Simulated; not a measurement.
**Zr_B (−1) in a 54-atom cell of BP (F-43m)**

Aim: the structure, spin and electronic states of Zr_B in BP (F-43m) with charge −1. The model is a cell of 54 host atoms with 1 B taken out and 1 Zr put in.

Calculated with an electronic-structure code; plane-wave PAW DFT, r2SCAN; relaxation and single points of a defect supercell at fixed charge in a uniform background.

## Step 1: Set-up

The cell holds 54 atoms: 26 B, 27 P and 1 Zr. Cell: a = 9.623 Å, b = 9.623 Å, c = 9.623 Å, α = 60.0°, β = 60.0°, γ = 60.0°. It derives from BP (space group F-43m). Nearest the centre at fractional (0.667, 0.333, 0.667): Zr47 at 0.00 Å, P22 at 1.96 Å, P40 at 1.96 Å, P24 at 1.96 Å, P28 at 1.96 Å, B41 at 3.21 Å, B35 at 3.21 Å, B29 at 3.21 Å. The cell carries charge −1.

The host's dielectric constants go in as inputs: 9.31 for the electrons alone, 9.42 with the ions, computed on the host (DFPT, PBEsol, on the r2SCAN cell), and a cell off the functional's own equilibrium shifts the ionic part.

The cell's shortest repeat is 9.6 Å.

The run is spin-polarised, with the moment locked to 2 μB.

## Step 2: Relaxing the atoms, r2SCAN

Each atom starts 0.05 Å or so off its site in a random direction: a symmetric start keeps its symmetry, and would miss off-centre moves and Jahn–Teller distortions. Forces are taken on a 2×2×2 shifted mesh. The cell holds 1 electron more than the neutral one, with a uniform background that keeps it neutral on the whole. The moment is locked at 2 μB to get this spin state; other moments, where tried, are runs of their own.

File qm1_M2.relax/input.yaml:

```yaml
crystal:
  lattice:
    - [0.0, 6.80455623, 6.80455623]
    - [6.80455623, 0.0, 6.80455623]
    - [6.80455623, 6.80455623, 0.0]
  atoms:
    - { symbol: B, position: [0.0, 0.0, 0.0] }
    - { symbol: P, position: [0.25, 0.25, 0.25] }
    - { symbol: B, position: [0.0, 0.0, 0.33333333] }
    - { symbol: P, position: [0.25, 0.25, 0.58333333] }
    - { symbol: B, position: [0.0, 0.0, 0.66666667] }
    - { symbol: P, position: [0.25, 0.25, 0.91666667] }
    - { symbol: B, position: [0.0, 0.33333333, 0.0] }
    - { symbol: P, position: [0.25, 0.58333333, 0.25] }
    - { symbol: B, position: [0.0, 0.33333333, 0.33333333] }
    - { symbol: P, position: [0.25, 0.58333333, 0.58333333] }
    - { symbol: B, position: [0.0, 0.33333333, 0.66666667] }
    - { symbol: P, position: [0.25, 0.58333333, 0.91666667] }
    - { symbol: B, position: [0.0, 0.66666667, 0.0] }
    - { symbol: P, position: [0.25, 0.91666667, 0.25] }
    - { symbol: B, position: [0.0, 0.66666667, 0.33333333] }
    - { symbol: P, position: [0.25, 0.91666667, 0.58333333] }
    - { symbol: B, position: [0.0, 0.66666667, 0.66666667] }
    - { symbol: P, position: [0.25, 0.91666667, 0.91666667] }
    - { symbol: B, position: [0.33333333, 0.0, 0.0] }
    - { symbol: P, position: [0.58333333, 0.25, 0.25] }
    - { symbol: B, position: [0.33333333, 0.0, 0.33333333] }
    - { symbol: P, position: [0.58333333, 0.25, 0.58333333] }
    - { symbol: B, position: [0.33333333, 0.0, 0.66666667] }
    - { symbol: P, position: [0.58333333, 0.25, 0.91666667] }
    - { symbol: B, position: [0.33333333, 0.33333333, 0.0] }
    - { symbol: P, position: [0.58333333, 0.58333333, 0.25] }
    - { symbol: B, position: [0.33333333, 0.33333333, 0.33333333] }
    - { symbol: P, position: [0.58333333, 0.58333333, 0.58333333] }
    - { symbol: B, position: [0.33333333, 0.33333333, 0.66666667] }
    - { symbol: P, position: [0.58333333, 0.58333333, 0.91666667] }
    - { symbol: B, position: [0.33333333, 0.66666667, 0.0] }
    - { symbol: P, position: [0.58333333, 0.91666667, 0.25] }
    - { symbol: B, position: [0.33333333, 0.66666667, 0.33333333] }
    - { symbol: P, position: [0.58333333, 0.91666667, 0.58333333] }
    - { symbol: B, position: [0.33333333, 0.66666667, 0.66666667] }
    - { symbol: P, position: [0.58333333, 0.91666667, 0.91666667] }
    - { symbol: B, position: [0.66666667, 0.0, 0.0] }
    - { symbol: P, position: [0.91666667, 0.25, 0.25] }
    - { symbol: B, position: [0.66666667, 0.0, 0.33333333] }
    - { symbol: P, position: [0.91666667, 0.25, 0.58333333] }
    - { symbol: B, position: [0.66666667, 0.0, 0.66666667] }
    - { symbol: P, position: [0.91666667, 0.25, 0.91666667] }
    - { symbol: B, position: [0.66666667, 0.33333333, 0.0] }
    - { symbol: P, position: [0.91666667, 0.58333333, 0.25] }
    - { symbol: B, position: [0.66666667, 0.33333333, 0.33333333] }
    - { symbol: P, position: [0.91666667, 0.58333333, 0.58333333] }
    - { symbol: Zr, position: [0.66666667, 0.33333333, 0.66666667] }
    - { symbol: P, position: [0.91666667, 0.58333333, 0.91666667] }
    - { symbol: B, position: [0.66666667, 0.66666667, 0.0] }
    - { symbol: P, position: [0.91666667, 0.91666667, 0.25] }
    - { symbol: B, position: [0.66666667, 0.66666667, 0.33333333] }
    - { symbol: P, position: [0.91666667, 0.91666667, 0.58333333] }
    - { symbol: B, position: [0.66666667, 0.66666667, 0.66666667] }
    - { symbol: P, position: [0.91666667, 0.91666667, 0.91666667] }
  host:
    repeats: [3, 3, 3]
    atoms:
      - { symbol: B, position: [0.0, 0.0, 0.0] }
      - { symbol: P, position: [0.75, 0.75, 0.75] }
total_charge: -1
basis:
  ecutwfc: 500
  xc_grid: 2
hamiltonian:
  xc: r2scan
  pseudopotentials: { kind: paw, paw: { folder: soft_1 } }
kpoints:
  mp_grid: { grid: [2, 2, 2], shift: [0.5, 0.5, 0.5] }
magnetization:
  spin_polarized: true
  initial_magnetization: 2
  spin_locking: { lock_magnetization: hard }
scf:
  occupations: { method: fixed }
  max_iter: 80
output:
  forces: true
  charged_corrections:
    epsilon: 9.31
    static_epsilon: 9.42
    defect_position: [0.666667, 0.333333, 0.666667]
relax:
  f_tol: 0.02
  max_steps: 80
  random_displacement: { amplitude: 0.05, seed: 9623 }
checkpoint:
  write: "../qm1_M2.relax.run"
  compress: false
  write_wavefunctions: true
  write_every: 100000
```

Run with:

```bash
$ dft run input.yaml --threads 4 --pin off --max-ram 7536MiB --backend cpu --events-out ev --progress --plain --runs-dir out
```

Numbers of over 12 decimals in the logs are rounded to 6 here.

The log of the run:

```text
[... repeated set-up lines and file paths are left out, and long positions are rounded to six places ...]
Warning: This run holds its total moment fixed (magnetization.spin_locking.lock_magnetization: hard) and mixes its density by anderson or broyden (scf.mixing.algorithm, typed or taken by auto). [...]
Engine: dft, aarch64-unknown-linux-gnu
Pseudopotentials: kind: paw
Pseudopotential: B, paw, valence charge 3, recommended cutoff 500 eV (meta_gga), soft_1/B.paw
Pseudopotential: P, paw, valence charge 5, recommended cutoff 500 eV (meta_gga), soft_1/P.paw
Pseudopotential: Zr, paw, valence charge 12, recommended cutoff 500 eV (meta_gga), soft_1/Zr.paw
Functional definition: r2SCAN
  parameter k0 = 0.174
  parameter k1 = 0.065
  parameter a1 = 4.9479
  exchange = r2scan_x(k0 = k0, k1 = k1, a1 = a1)
  correlation = r2scan_c
Crystal: 54 atoms, lattice volume = 630.129 Å³
Basis set: ecut = 500 eV, 16049 PW (Γ), exchange–correlation on 144×144×144 points (8 copies of the dense FFT grid, shifted against one another)
Bands: 168, of which v1, the nominal top of the filled ones, is band 113 counted from 1 (112 counted from 0)
Symmetry: 1 space group operations
k-points: 4 of 8 (time reversal used)
Non-local potential: B, projectors of the file, l = 0: 2, l = 1: 2, l = 2: 1
Non-local potential: P, projectors of the file, l = 0: 2, l = 1: 2, l = 2: 1
Non-local potential: Zr, projectors of the file, l = 0: 3, l = 1: 2, l = 2: 2, l = 3: 1
PAW form: soft (Blöchl's): semilocal exchange-correlation on the pseudo side does not see the compensation charge
PAW frozen core: B, regenerated for the run's functional (the file was generated under x = pbe(κ = 0.804, μ = 0.219515), c = pbe(β = 0.066725))
PAW frozen core: P, regenerated for the run's functional (the file was generated under x = pbe(κ = 0.804, μ = 0.219515), c = pbe(β = 0.066725))
PAW frozen core: Zr, regenerated for the run's functional (the file was generated under x = pbe(κ = 0.804, μ = 0.219515), c = pbe(β = 0.066725))
PAW one-centre angular grid: B, 302 points (default); XC on 223 of its mesh's 2233 points in the sphere
PAW one-centre angular grid: P, 302 points (default); XC on 160 Gauss nodes
PAW one-centre angular grid: Zr, 590 points (default); XC on 160 Gauss nodes
Initial density: superposition of atomic densities (chi_scale 0.1, normalization cell, long waves kept (reshape's long-wave potential 0.12 eV rms))
Starting moments: Σ|m| = 2 μB on 54 of 54 sites
Initial wavefunctions: pseudopotential atomic-orbital guess
Functional: x = r2scan, c = r2scan; τ floored in thin density (d = 2e-4 eV/Å³)
SCF iter   1: F=—  HF=-28783.444357 eV  |F-HF|=—  |Δ(HF+E_count)|=         —  Δρ=4.90e-2 (↑4.90e-2 ↓4.79e-2)  dr2=1.38e2  dr2_τ=2.05e0  dr2_m=1.36e-2  M=2.000 μB ∫|m|=2.000 μB  β_m=1.20  ethr=3.10e-3  ⟨swp⟩=6.0  Hψ=5242  notcnv=0  defer=408
preconditioner: auto → Resta (q_TF=auto, 2.300 Å⁻¹)  ε∞=4.6  [insulator: Δε(μ)=0.096 eV  Ē_g=11.478 eV  n_scr=136 (ndim 8)  ℏωp=21.8 eV  f_vac=0.000  ε∞_Penn≈4.6]
spin=Collinear: Resta preconditioning applied to the charge; magnetization (m = ρ↑ − ρ↓) channel mixes plain (no charge-response kernel on spin).
SCF iter   2: F=—  HF=-28764.315605 eV  |F-HF|=—  |Δ(HF+E_count)|=    1.91e1  Δρ=3.13e-2 (↑3.13e-2 ↓3.08e-2)  dr2=2.89e1  dr2_τ=3.38e-1  dr2_m=1.89e-1  M=2.000 μB ∫|m|=2.196 μB  β_m=1.20  ethr=3.10e-3  ⟨swp⟩=4.9  Hψ=2533  notcnv=0  defer=423  κ⁻¹=1.0e0(r=1)
SCF iter   3: F=—  HF=-28761.737756 eV  |F-HF|=—  |Δ(HF+E_count)|=    2.58e0  Δρ=1.85e-2 (↑1.83e-2 ↓1.85e-2)  dr2=8.30e0  dr2_τ=3.48e-2  dr2_m=4.65e-2  M=2.000 μB ∫|m|=2.245 μB  β_m=1.20  ethr=3.10e-3  ⟨swp⟩=3.2  Hψ=2214  notcnv=0  defer=419  κ⁻¹=5.9e-2(r=2)
SCF iter   4: F=—  HF=-28760.882750 eV  |F-HF|=—  |Δ(HF+E_count)|=   8.55e-1  Δρ=7.84e-3 (↑7.57e-3 ↓7.84e-3)  dr2=1.47e0  dr2_τ=5.63e-3  dr2_m=1.28e-2  M=2.000 μB ∫|m|=2.256 μB  β_m=1.20  ethr=3.10e-3  ⟨swp⟩=3.9  Hψ=2178  notcnv=0  defer=421  κ⁻¹=1.3e-2(r=3)
SCF iter   5: F=—  HF=-28760.836464 eV  |F-HF|=—  |Δ(HF+E_count)|=   4.63e-2  Δρ=3.18e-3 (↑3.04e-3 ↓3.18e-3)  dr2=2.76e-1  dr2_τ=1.64e-3  dr2_m=1.79e-3  M=2.000 μB ∫|m|=2.148 μB  β_m=1.20  ethr=6.52e-4  ⟨swp⟩=2.6  Hψ=2164  notcnv=0  defer=423  κ⁻¹=1.8e-3(r=4)
SCF iter   6: F=—  HF=-28760.840871 eV  |F-HF|=—  |Δ(HF+E_count)|=   4.41e-3  Δρ=1.30e-3 (↑1.30e-3 ↓1.28e-3)  dr2=4.75e-2  dr2_τ=3.02e-4  dr2_m=2.07e-4  M=2.000 μB ∫|m|=2.146 μB  β_m=1.20  ethr=1.22e-4  ⟨swp⟩=3.2  Hψ=1946  notcnv=0  defer=424  κ⁻¹=3.8e-4(r=5)
SCF iter   7: F=—  HF=-28760.842645 eV  |F-HF|=—  |Δ(HF+E_count)|=   1.77e-3  Δρ=6.89e-4 (↑5.77e-4 ↓6.89e-4)  dr2=5.66e-3  dr2_τ=1.64e-4  dr2_m=5.72e-4  M=2.000 μB ∫|m|=2.168 μB  β_m=1.20  ethr=2.10e-5  ⟨swp⟩=3.0  Hψ=1943  notcnv=0  defer=424  κ⁻¹=5.6e-5(r=6)
SCF iter   8: F=—  HF=-28760.845256 eV  |F-HF|=—  |Δ(HF+E_count)|=   2.61e-3  Δρ=3.34e-4 (↑3.34e-4 ↓3.32e-4)  dr2=1.39e-3  dr2_τ=4.01e-5  dr2_m=5.14e-6  M=2.000 μB ∫|m|=2.161 μB  β_m=1.20  ethr=2.51e-6  ⟨swp⟩=2.9  Hψ=2231  notcnv=0  defer=424  κ⁻¹=1.0e-5(r=7)
SCF iter   9: F=—  HF=-28760.845886 eV  |F-HF|=—  |Δ(HF+E_count)|=   6.29e-4  Δρ=1.76e-4 (↑1.76e-4 ↓1.76e-4)  dr2=3.63e-4  dr2_τ=1.02e-5  dr2_m=9.98e-6  M=2.000 μB ∫|m|=2.157 μB  β_m=1.20  ethr=6.13e-7  ⟨swp⟩=2.0  Hψ=2014  notcnv=0  defer=424  κ⁻¹=2.2e-6(r=8)
SCF iter  10: F=—  HF=-28760.846173 eV  |F-HF|=—  |Δ(HF+E_count)|=   2.87e-4  Δρ=3.04e-5 (↑3.02e-5 ↓3.04e-5)  dr2=1.67e-5  dr2_τ=1.88e-7  dr2_m=6.33e-7  M=2.000 μB ∫|m|=2.157 μB  β_m=1.20  ethr=1.61e-7  ⟨swp⟩=2.5  Hψ=1871  notcnv=0  defer=424  κ⁻¹=8.6e-7(r=8)
SCF iter  11: F=-28760.846175 eV  HF=-28760.846178 eV  |F-HF|=3.07e-6  |Δ(HF+E_count)|=   5.24e-6  Δρ=1.53e-5 (↑1.51e-5 ↓1.53e-5)  dr2=5.28e-6  dr2_τ=8.26e-8  dr2_m=4.67e-8  M=2.000 μB ∫|m|=2.158 μB  ethr=4.42e-9  ⟨swp⟩=4.5  Hψ=3582  notcnv=0
SCF 1 converged in 11 iterations: F = -28760.846175 eV  dr2 = 5.28e-6
  greatest PAW one-centre occupation: 1.009 electrons in one spin orbital (limit 2), on the Zr atom at site 46 (counted from 0), in its partial waves of l = 0
relax step   1: F+E_penalty+E_count = -28760.84617514 eV  Δ(F+E_penalty+E_count) = +0.000e0 eV  max|allowed force component| = 1.077e1 eV/Å  Δτ_max = 0.0000 Å  (11 SCF iters, dr2 threshold 1.00e-5 eV, accepted)
[... the SCF cycles and remarks between the steps are left out from here to the last step ...]
relax step   2: F+E_penalty+E_count = -28768.49392012 eV  Δ(F+E_penalty+E_count) = -7.648e0 eV  max|allowed force component| = 4.279e0 eV/Å  Δτ_max = 0.1949 Å  (8 SCF iters, dr2 threshold 1.00e-4 eV, accepted)
[...]
SCF iter   2: F=—  HF=-28772.094974 eV  |F-HF|=—  |Δ(HF+E_count)|=   1.02e-4  Δρ=9.31e-5 (↑9.31e-5 ↓9.31e-5)  dr2=1.50e-4  dr2_τ=3.09e-7  dr2_m=3.70e-8  M=2.000 μB ∫|m|=2.117 μB  β_m=1.20  ethr=1.27e-7  ⟨swp⟩=2.5  Hψ=2336  notcnv=0  defer=424  κ⁻¹=1.0e0(r=1)
SCF iter   3: F=—  HF=-28772.094964 eV  |F-HF|=—  |Δ(HF+E_count)|=   9.76e-6  Δρ=4.26e-5 (↑4.24e-5 ↓4.26e-5)  dr2=2.77e-5  dr2_τ=6.61e-8  dr2_m=1.54e-8  M=2.000 μB ∫|m|=2.117 μB  β_m=1.20  ethr=6.63e-8  ⟨swp⟩=3.0  Hψ=1754  notcnv=0  defer=422  κ⁻¹=2.7e-1(r=2)
SCF iter   4: F=—  HF=-28772.094740 eV  |F-HF|=—  |Δ(HF+E_count)|=   2.24e-4  Δρ=1.13e-5 (↑1.13e-5 ↓1.12e-5)  dr2=2.58e-6  dr2_τ=6.57e-9  dr2_m=6.38e-9  M=2.000 μB ∫|m|=2.117 μB  β_m=1.20  ethr=1.22e-8  ⟨swp⟩=3.0  Hψ=1846  notcnv=0  defer=422  κ⁻¹=7.2e-3(r=3)
SCF iter   5: F=—  HF=-28772.094740 eV  |F-HF|=—  |Δ(HF+E_count)|=   3.84e-7  Δρ=4.07e-6 (↑4.02e-6 ↓4.07e-6)  dr2=2.94e-7  dr2_τ=1.35e-9  dr2_m=2.47e-9  M=2.000 μB ∫|m|=2.117 μB  β_m=1.20  ethr=1.14e-9  ⟨swp⟩=2.0  Hψ=1853  notcnv=0  defer=422  κ⁻¹=7.5e-4(r=4)
SCF iter   6: F=—  HF=-28772.094740 eV  |F-HF|=—  |Δ(HF+E_count)|=   9.49e-8  Δρ=1.95e-6 (↑1.90e-6 ↓1.95e-6)  dr2=6.06e-8  dr2_τ=4.16e-10  dr2_m=6.96e-10  M=2.000 μB ∫|m|=2.117 μB  β_m=1.20  ethr=4.42e-11  ⟨swp⟩=5.0  Hψ=3623  notcnv=0  κ⁻¹=2.7e-4(r=5)
SCF iter   7: F=-28772.094740 eV  HF=-28772.094740 eV  |F-HF|=4.69e-9  |Δ(HF+E_count)|=   2.48e-8  Δρ=9.85e-7 (↑9.85e-7 ↓9.67e-7)  dr2=1.89e-8  dr2_τ=9.13e-11  dr2_m=8.84e-11  M=2.000 μB ∫|m|=2.117 μB  ethr=2.68e-11  ⟨swp⟩=3.5  Hψ=3198  notcnv=0
SCF 14 converged in 7 iterations: F = -28772.094740 eV  dr2 = 1.89e-8
relax step  14: F+E_penalty+E_count = -28772.09474043 eV  Δ(F+E_penalty+E_count) = -2.904e-4 eV  max|allowed force component| = 6.289e-3 eV/Å  Δτ_max = 0.0032 Å  (7 SCF iters, accepted)
NSCF: frozen V_eff on 4 k-points
the band table was solved once a step of the walk had ended and its energy, with any forces and stress, was formed, with the checks that follow a solve (7994 applications of the Hamiltonian). They found nothing against the state; [...]
iter 1 solved again at ethr=8.37e-12 eV; its pass at ethr=3.10e-3 eV (dr2=1.89e-8 eV) is discarded
SCF iter   1: F=—  HF=-28772.094740 eV  |F-HF|=—  |Δ(HF+E_count)|=         —  Δρ=9.84e-7 (↑9.84e-7 ↓9.66e-7)  dr2=1.89e-8  dr2_τ=9.13e-11  dr2_m=8.85e-11  M=2.000 μB ∫|m|=2.117 μB  β_m=1.20  ethr=8.37e-12  ⟨swp⟩=1.0  Hψ=3760  notcnv=0
SCF iter   2: F=-28772.094740 eV  HF=-28772.094740 eV  |F-HF|=4.44e-9  |Δ(HF+E_count)|=   3.47e-9  Δρ=7.32e-7 (↑7.32e-7 ↓7.30e-7)  dr2=9.63e-9  dr2_τ=4.74e-11  dr2_m=5.03e-12  M=2.000 μB ∫|m|=2.117 μB  ethr=8.35e-12  ⟨swp⟩=3.0  Hψ=2318  notcnv=0
SCF 15 converged in 2 iterations: F = -28772.094740 eV  dr2 = 9.63e-9
NSCF: frozen V_eff on 4 k-points
the band table was solved once a step of the walk had ended and its energy, with any forces and stress, was formed, with the checks that follow a solve (4972 applications of the Hamiltonian). They found nothing against the state; [...]
SCF converged after 2 iterations
Stability not checked: this state was not tested for a lower state beside it, because the mixer in use, unlike msr1, does not test its closes by its own steps (another_mixer; see scf.mixing.algorithm and scf.lower_state_search)
Magnetization: 2.0000 μB (114.0000 up, 112.0000 down)
Absolute magnetization: 2.1210 μB (∫|ρ↑−ρ↓|, with the PAW one-centre terms)
Spin contamination: 0.0104 ħ² per cell (⟨S²⟩ above its minimum at these occupations)
Per-site moments (μB) at R_I (Å): [(0.00127249, 0.809142), (0.00397982, 0.795951), (0.00483791, 0.809421), [... 51 left out ...]
Free energy (F): -28772.094740 eV
Harris-Foulkes:  -28772.094740 eV  (|F-HF|=4.44e-9)
Internal energy: -28772.094740 eV  (E = F + TS)
E sigma→0 (E₀):  -28772.094740 eV
Fermi energy:    11.083619 (↑ 11.243530, ↓ 9.838174) eV
--- Per-component energies (eV) ---
  E_band       = 457.463201
  E_kinetic    = 3578.326192
  E_local      = -2463.568562  (includes V_loc(G=0)·N_el)
  E_nonlocal   = 1125.175333
  E_hartree    = 790.267382
  E_xc         = -2879.537011
  E_vxc        = -3135.407469  (∫ρ·V_xc dr)
  E_paw        = -20336.842411  (= ΣΔE_a)
  E_vpaw       = -373.007990  (= ΣTr[D̂ρ^β])
  E_aug_tail   = -0.000003  (compensation charges beyond the density's cutoff)
  E_vtau       = 145.411462  (kinetic-family band-sum trace: ∫τ·v_τ [+ j·A + Jᵃ·Aᵃ] dr)
  E_ewald      = -8582.818680
  E_core_change = -3.096980  (= ΣΔE_core)
  E_smearing   = -0.000000  (= −TS)
  E_closure    = 0.000000  (closes the sum)
  E_deformation_potential = -16.848559  (in the stress; not in F)
  Σ components = -28772.094740   (vs F -28772.094740, Δ=0.00e0)
--- Forces (eV/Å), atoms counted from 1 ---
  atom   1  B     -0.00163627     0.00001143     0.00065661
  atom   2  P     -0.00191616     0.00275856     0.00569690
  [... 19 atoms left out ...]
  atom  22  P      0.00294528    -0.00210247    -0.00267329
  [... 1 atom left out ...]
  atom  24  P      0.00128609    -0.00104383    -0.00039856
  atom  25  B     -0.00219663    -0.00128629     0.00044493
  [... 2 atoms left out ...]
  atom  28  P      0.00091206    -0.00003673    -0.00159209
  atom  29  B      0.00215828     0.00059799     0.00045508
  [... 5 atoms left out ...]
  atom  35  B     -0.00227641     0.00025082    -0.00141708
  [... 4 atoms left out ...]
  atom  40  P      0.00338251    -0.00210861    -0.00196875
  atom  41  B      0.00172439    -0.00026083    -0.00128879
  [... 3 atoms left out ...]
  atom  45  B      0.00165848    -0.00106289    -0.00028593
  [... 1 atom left out ...]
  atom  47  Zr    -0.00146073     0.00621559     0.00473259
  [... 7 atoms left out ...]
  max |Σ_I F_I| component: 5.49e-3 eV/Å
--- Charged-cell corrections in eV (Makov–Payne, q = -1.000 e, ε = 9.420) ---
  F (periodic)     = -28772.094740  (uncorrected; the corrections below are reported, never added to it)
  E_corr1          = +0.257494  (monopole, q²α_M/2εL)
  F Makov-Payne    = -28771.837246  (F + E_corr1; no measured alignment; for a localised charge, not one spread in a band: unchecked)
  no potential alignment in this run, which stands beside a crystal: run the host's input off dft write-host-input, and read the two finished runs by dft place-levels (neither reads a slab, a wire or a sheet, whose cell leaves a vacuum)
--- Band table (eV; the first three rows and the last of 8) ---
  k-point 0 ↑: bands = ["-39.5261", "-17.3084", "-17.1842", "-17.1833", [... 160 left out ...] "16.1465", "16.3219", "16.3445", "16.6826"]
  k-point 1 ↑: bands = ["-39.5261", "-17.3084", "-17.1842", "-17.1833", [... 160 left out ...] "15.9729", "16.0922", "16.1255", "16.2338"]
  [... further k-points left out ...]
--- Relaxed structure (14 steps of the walk, 14 accepted, 0 SCFs on fresh bases) ---
  F+E_penalty+E_count = -28772.09474043 eV   max|allowed force component| = 6.289e-3 eV/Å
  atoms:
    - { symbol: B, position: [0.000684, 0.001417, 0.002165] }
    - { symbol: P, position: [0.249681, 0.252404, 0.250104] }
    [... 19 atoms left out ...]
    - { symbol: P, position: [0.539408, 0.205754, 0.539942] }
    [... 1 atom left out ...]
    - { symbol: P, position: [0.580542, 0.246582, 0.930903] }
    - { symbol: B, position: [0.333799, 0.333054, 0.004536] }
    [... 2 atoms left out ...]
    - { symbol: P, position: [0.580505, 0.597304, 0.580626] }
    - { symbol: B, position: [0.325908, 0.337909, 0.672046] }
    [... 5 atoms left out ...]
    - { symbol: B, position: [0.333846, 0.670401, 0.667194] }
    [... 4 atoms left out ...]
    - { symbol: P, position: [0.944657, 0.245326, 0.579693] }
    - { symbol: B, position: [0.669426, -0.011267, 0.673383] }
    [... 3 atoms left out ...]
    - { symbol: B, position: [0.669308, 0.339263, 0.322725] }
    [... 1 atom left out ...]
    - { symbol: Zr, position: [0.654021, 0.296267, 0.629276] }
    [... 7 atoms left out ...]
```

Wall time 16 min (4 threads of Arm Neoverse V1, shared host); peak memory 3.7 GiB.

Step by step:

```tsv
step	energy less that of the first step (eV)	largest force component (eV/Å)
1	0.0000	10.7743
2	-7.6477	4.2787
3	-9.8749	1.2633
4	-10.7491	0.0897
5	-10.7544	0.0362
6	-10.7563	0.0407
7	-10.7674	0.1039
8	-10.8222	0.4603
9	-11.0451	0.6094
10	-11.2132	0.3064
11	-11.2377	0.1409
12	-11.2465	0.1058
13	-11.2483	0.0285
14	-11.2486	0.0063
```

The atoms that moved most (Å, from the sites as typed, ahead of the random displacement, the mean shift of all atoms taken out):

```tsv
atom	dx	dy	dz	length
P22	-0.595	-0.596	-0.597	1.032
Zr47	-0.506	-0.342	-0.335	0.697
P40	-0.056	0.164	0.162	0.237
P28	0.078	-0.040	0.079	0.118
P24	0.075	0.076	-0.039	0.113
B45	-0.031	-0.056	0.062	0.089
B41	-0.030	0.063	-0.055	0.088
B11	0.050	0.048	0.047	0.084
```

The largest force component ends at 0.0063 eV/Å, within the tolerance of 0.02 eV/Å. The energy fell by 11.25 eV, counted from the randomly displaced start.

Neighbours of Zr47 at the end:

```tsv
atom	distance (Å)
P22	2.318
P40	2.412
P28	2.457
P24	2.460
B45	2.702
B41	2.707
B29	2.811
B9	3.189
B5	3.196
```

Among the atoms that came to bonding distance: P22–P4 2.45 Å (from 3.21); P22–P20 2.48 Å (from 3.21); P22–P34 2.48 Å (from 3.21).

(Part 1 of 2 ends here.)

[Logs are printed without paths, hosts, clocks, repeated set-up lines and the standing remarks that a program may print on its own settings, such as how far it seeks lower states.]

[Hosts, paths, dates, database ids (printed as entryN), source tags and the programs' standing remarks are cut or masked in the printed files.]

[A defect's name tells the site on which it was built; relaxed atoms can leave that site.]

[For some hosts the program warned that the k-mesh of the response run may be too coarse for force constants and the static dielectric constant; such warnings are not shown here.]
